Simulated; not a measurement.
**G0W0 on several functionals: CdPS3 (C2/m)**

How much of the starting functional survives in the G0W0 gap of CdPS3 (C2/m)?

Main program and level: unnamed code; G0W0 on several functionals, plane waves, PAW.

This is a report of a sequence of runs, with most program output left out.

In doubt: masses and optical values from hybrid runs of this build are listed as unsure (steps 3, 4), which bears on the screening that GW takes from such a start.

### Step 1. The starting structure

It takes space group C2/m (No. 12, monoclinic). Conventional cell: a = 6.112 Å, b = 10.588 Å, c = 6.714 Å, α = 90.00°, β = 107.34°, γ = 90.00°. Cd has 6 S at 2.67 to 2.68 Å nearest. Nearest to P lie 3 S at 2.03 Å and 1 P at 2.23 Å. S has 1 P at 2.03 Å and 2 Cd at 2.67 to 2.68 Å nearest. Nearest to S lie 1 P at 2.03 Å and 2 Cd at 2.67 Å. Farther neighbours and most contacts between anions are not listed.

The structure was relaxed with LDA. The runs that relaxed it are not among those shown.

### Step 2. G0W0 on LDA

G0W0 replaces the xc potential by the self-energy, built once from these orbitals. Only a window of levels is corrected, while the sums run over the empty bands that the input names. This step takes PAW set soft_1 files.

This step: G0W0 on LDA, plane waves, PAW; PAW set soft_1.

Input file input.yaml:

```yaml
crystal:
  lattice:
    - [3.0560551965, -5.2941096503, -0.0068003025]
    - [3.0560551965, 5.2941096503, -0.0068003025]
    - [-1.9866538658, 0.0, 6.4138179339]
  atoms:
    - { symbol: Cd, position: [0.3322660722, 0.6677339278, 0.0] }
    - { symbol: Cd, position: [0.6677339278, 0.3322660722, 0.0] }
    - { symbol: P, position: [0.0566823479, 0.0566823479, 0.1739263278] }
    - { symbol: P, position: [0.9433176521, 0.9433176521, 0.8260736722] }
    - { symbol: S, position: [0.4036490254, 0.085201799, 0.2628025565] }
    - { symbol: S, position: [0.914798201, 0.5963509746, 0.7371974435] }
    - { symbol: S, position: [0.234917457, 0.234917457, 0.7408559568] }
    - { symbol: S, position: [0.765082543, 0.765082543, 0.2591440432] }
    - { symbol: S, position: [0.5963509746, 0.914798201, 0.7371974435] }
    - { symbol: S, position: [0.085201799, 0.4036490254, 0.2628025565] }
kpoints:
  mp_grid: { grid: [4, 4, 2] }
hamiltonian:
  xc: lda
  pseudopotentials: { kind: paw, paw: { folder: soft_1 }, xc_functional: pbe }
scf:
  occupations: { method: fixed }
gw:
  n_empty_bands: 402
  ecut_chi: 90
  qp_bands: [v3, c3]
  qp_kpoints: band_edges
  screening: { model: contour_deformation }
```

Launch:

```
$ dft run input.yaml --threads 24 --pin off --max-ram 82944MiB --backend cuda --events-out ev --progress --plain --runs-dir out --devices 1 --max-vram 78GiB
```

Run time: 7.7 s. Hardware: 1 × NVIDIA GB200 (shared by 2 runs) with 24 threads of Arm Neoverse V2, shared host; peak memory 2 GiB.

This step gave:

* bands summed: 445
* RPA ε∞ on this mesh (eigenvalues): 4.994, 7.297, 7.304
* plane waves in the screening matrix: 409
* q-points in the mesh: 32
* G0W0 gap on the mesh: 2.975 eV
* k of the valence top: -0.5, -0.5, 0
* k of the conduction bottom: 0, 0, 0
* starting gap on the mesh: 1.777 eV
* Z at the valence top: 0.7582
* Z at the conduction bottom: 0.7906
* least direct G0W0 gap on the computed points: 3.446 eV

The gap on the mesh goes from 1.78 eV to 2.98 eV, a correction of +1.20 eV. Between the two edge states, bare exchange in place of the xc potential would open the gap by 7.35 eV, and correlation takes back 6.15 eV.

### Step 3. G0W0 on HSE06

One-shot GW remembers its start. Another functional's orbitals and levels show by how much.

This step: G0W0 on HSE06, plane waves, PAW; PAW set soft_1.

Edit input.yaml of step 2 so:

```diff
@@ -19,4 +19,4 @@
 hamiltonian:
-  xc: lda
-  pseudopotentials: { kind: paw, paw: { folder: soft_1 }, xc_functional: pbe }
+  xc: hse06
+  pseudopotentials: { kind: paw, paw: { folder: soft_1 } }
 scf:
```

Run time: 33 s. Hardware: 1 × NVIDIA GB200 (shared by 2 runs) with 24 threads; peak memory 2.4 GiB.

This step gave:

```yaml
bands_summed: 445
rpa_eps_infinity_on_this_mesh_eigenvalues: 3.955, 5.318, 5.323
plane_waves_in_the_screening_matrix: 409
q_points_in_the_mesh: 32
g0w0_gap_on_the_mesh: 3.586 eV
k_of_the_valence_top: -0.5, -0.5, 0
k_of_the_conduction_bottom: 0, 0, 0
starting_gap_on_the_mesh: 3.130 eV
z_at_the_valence_top: 0.7918
z_at_the_conduction_bottom: 0.8193
least_direct_g0w0_gap_on_the_computed_points: 4.066 eV
```

Against the run with 4×4×2 mesh, 402 empty bands, screening to 90 eV, PAW set soft_1 files on LDA, the gap moves by +0.61 eV, while the start moved by +1.35 eV.

### Step 4. G0W0 on PBE0

This step: G0W0 on PBE0, plane waves, PAW; PAW set soft_1.

Edit input.yaml of step 3 so:

```diff
@@ -19,3 +19,3 @@
 hamiltonian:
-  xc: hse06
+  xc: pbe0
   pseudopotentials: { kind: paw, paw: { folder: soft_1 } }
```

Wall time 31 s (1 × NVIDIA GB200 (shared by 2 runs) with 24 threads); peak memory 2.3 GiB; 86 s of CPU time.

Numbers from this step:

```
bands summed                                 : 445
RPA ε∞ on this mesh (eigenvalues)            : 3.706, 4.884, 4.891
plane waves in the screening matrix          : 409
G0W0 gap on the mesh                         : 3.779 eV
k of the valence top                         : -0.5, -0.5, 0
k of the conduction bottom                   : 0, 0, 0
starting gap on the mesh                     : 3.825 eV
least direct G0W0 gap on the computed points : 4.260 eV
```

Against the run with 4×4×2 mesh, 402 empty bands, screening to 90 eV, PAW set soft_1 files on HSE06, the gap moves by +0.19 eV, while the start moved by +0.70 eV.

### Step 5. The starts together

All on the 4×4×2 mesh with 402 empty bands and screening to 90 eV. Times are wall times on 1 × NVIDIA GB200 (shared by 2 runs) with 24 threads of Arm Neoverse V2, shared host, good to a factor of about two.

```
start  starting gap (eV)  shift (eV)  G0W0 gap (eV)  RPA ε∞ (harmonic mean)  Z (valence, conduction)   time
  LDA               1.78       +1.20           2.98                    6.33               0.76, 0.79  7.7 s
HSE06               3.13       +0.46           3.59                    4.77               0.79, 0.82   33 s
 PBE0               3.83       −0.05           3.78                    4.42               0.80, 0.83   31 s
```

The parts of the quasiparticle energy at the two band edges (eV; QP = start + Σx + Σc − Vxc):

```
  run               edge  start      Σx     Σc     Vxc     Z    QP
  LDA        valence top   6.66  -19.62   2.18  -17.05  0.76  6.28
  LDA  conduction bottom   8.44  -10.22  -3.97  -15.00  0.79  9.25
HSE06        valence top   6.21  -19.61   2.07  -17.41  0.79  6.09
HSE06  conduction bottom   9.34   -9.66  -3.86  -13.86  0.82  9.67
 PBE0        valence top   5.84  -19.62   1.98  -17.78  0.80  5.99
 PBE0  conduction bottom   9.67   -9.65  -3.78  -13.52  0.83  9.77
```

For a hybrid start, Vxc holds its share of exact exchange.

### Step 6. Summary of results

```yaml
g0w0_lda: 2.98 eV (start 1.78 eV)
g0w0_hse06: 3.59 eV (start 3.13 eV)
g0w0_pbe0: 3.78 eV (start 3.83 eV)
known_limits: not at the basis limit; no spin-orbit coupling; coarse k mesh
```

**Reading.** The starting gaps span 2.05 eV and the G0W0 gaps 0.80 eV. Between LDA and PBE0, 0.80 eV of the 2.05 eV survives, 39 %. PBE0 screens less than LDA (ε∞ 4.42 against 6.33). Of the 0.80 eV by which its G0W0 gap is higher, the correlation part gives +0.39 eV, and exchange with the one-particle terms, which follow the orbitals, +0.41 eV. The smallest correction, −0.05 eV, is on PBE0, the start nearest to reproducing itself. Bands and cutoff are finite, so the gap is not at the basis limit. The miss can reach some tenths of an eV and take either sign; the mesh is an error of its own. The 4×4×2 mesh is coarse for this cell (its supercell is 13 Å along the shortest edge). The RPA ε∞ on it, from the LDA start, is 4.99 and 7.30; such meshes misread the long-range screening, most where the gap is narrow. The program warns that the mesh is coarse for exact exchange, which bears on the hybrid start's gap. The many-body steps are scalar-relativistic: spin-orbit coupling is not in them.

[Paths, hosts, dates, memory and timing lines, banners, echoed tables and standing remarks are left out of the program output.]

[Logs are printed without paths, hosts, clocks, repeated set-up lines and the standing remarks that a program may print on its own settings, such as how far it seeks lower states.]

[Runs of the session that timed out or met a known fault of the program may be left out.]

[Cells called generated may have been cut or substituted from an entry of the Crystallography Open Database or the Materials Project.]

[Hosts, paths, dates, database ids (printed as entryN), source tags and the programs' standing remarks are cut or masked in the printed files.]
